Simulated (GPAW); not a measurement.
Consider MgSe (F-43m).

```xyz
2
Lattice="0.0000 2.9689 2.9689 2.9689 0.0000 2.9689 2.9689 2.9689 0.0000" Properties=species:S:1:pos:R:3 pbc="T T T"
Se    4.4534    4.4534    4.4534
Mg    0.0000    0.0000    0.0000
```

Absorber: atom 2, with 4 Se at 2.57 Å (tetrahedral, site symmetry -43m). Method: GPAW, LDA, full core hole (charged cell), 8-atom cell with 5.9 Å between holes, 4×4×4 k points, dipole transitions, Gaussian full width 0.9 eV up to 4 eV, rising linearly to 3.5 eV at 25 eV.

Q: Where do the maxima of the Mg K edge fall?

Main maxima up to 24 eV above the zero (height): 2.6 eV (1.83), 4.7 eV (2.82), 7.3 eV (1.03), 11.4 eV (1.08) and 16.4 eV (0.84). A K edge sees empty p states on the absorber. The total-energy difference plus the lowest empty eigenvalue puts the zero at 1308.28 eV. One term is added: -12.89 eV, since the hole is spin-paired here and a spin-polarised one costs that much less in the free atom (computed apart). The photon energy is then 1295.39 eV. The tabulated edge of the element is 1303 eV. The functional and the charged cell's background leave an error in such absolute values: in the free atom LDA prices this hole 6.5 eV below PBE (computed apart), and PBE is itself good to a few eV.

The Mg K spectrum (energy from the lowest empty level; intensity scaled to a mean of 1 over the first 20 eV):

| E (eV) | intensity |
| --- | --- |
| -2.0 | 0.00 |
| -1.4 | 0.00 |
| -0.8 | 0.00 |
| -0.2 | 0.00 |
| 0.4 | 0.03 |
| 1.0 | 0.25 |
| 1.6 | 0.58 |
| 2.2 | 1.47 |
| 2.8 | 1.77 |
| 3.4 | 1.61 |
| 4.0 | 2.21 |
| 4.6 | 2.78 |
| 5.2 | 2.03 |
| 5.8 | 0.83 |
| 6.4 | 0.82 |
| 7.0 | 1.01 |
| 7.6 | 1.01 |
| 8.2 | 0.93 |
| 8.8 | 0.84 |
| 9.4 | 0.80 |
| 10.0 | 0.86 |
| 10.6 | 0.98 |
| 11.2 | 1.07 |
| 11.8 | 1.06 |
| 12.4 | 1.00 |
| 13.0 | 0.88 |
| 13.6 | 0.72 |
| 14.2 | 0.64 |
| 14.8 | 0.68 |
| 15.4 | 0.76 |
| 16.0 | 0.83 |
| 16.6 | 0.84 |
| 17.2 | 0.81 |
| 17.8 | 0.78 |
| 18.4 | 0.76 |
| 19.0 | 0.75 |
| 19.6 | 0.73 |
| 20.2 | 0.69 |
| 20.8 | 0.66 |
| 21.4 | 0.65 |
| 22.0 | 0.66 |
| 22.6 | 0.67 |
| 23.2 | 0.65 |
| 23.8 | 0.62 |
| 24.4 | 0.58 |
| 25.0 | 0.56 |
| 25.6 | 0.55 |
| 26.2 | 0.56 |
| 26.8 | 0.57 |
| 27.4 | 0.59 |
| 28.0 | 0.61 |
| 28.6 | 0.63 |
| 29.2 | 0.65 |
| 29.8 | 0.66 |
| 30.4 | 0.66 |
| 31.0 | 0.65 |
| 31.6 | 0.65 |

The holes are only 5.9 Å apart, so the shape is probably not converged with cell size; no larger cell was run here. The mesh is coarse (0.26 Å⁻¹ between points), so small maxima may be mesh ripples. The structure is a computed Materials Project entry and may be a hypothetical form.

Measured cost of the runs behind these results (GPAW, LDA, MgSe, cutoff 430 eV), all on 4 MPI ranks of AMD EPYC 9R14 (Zen 4), shared host:

| run | atoms | k-mesh | spectrum's k-mesh | empty bands | core hole | wall time |
| --- | --- | --- | --- | --- | --- | --- |
| SCF | 2 | 7×7×7 | – | – | – | 3.4 s |
| core-level spectrum | 8 | 3×3×3 | 4×4×4 | 127 | FCH | 22 s |

[Banner, clock and machine lines of the logs are left out without a mark of their own.]

[Logs are printed without paths, hosts, clocks, repeated set-up lines and the standing remarks that a program may print on its own settings, such as how far it seeks lower states.]

[Hosts, paths, dates, database ids (printed as entryN), source tags and the programs' standing remarks are cut or masked in the printed files.]

[Lists of maxima count a maximum above −3 eV only where it reaches 4 % of the highest in the window and stands out from its surroundings by 2 % of it (1.5 % where it reaches 55 %); shoulders and weaker maxima are passed over, and of the rest the first, up to two pre-edge ones and the few strongest are named.]
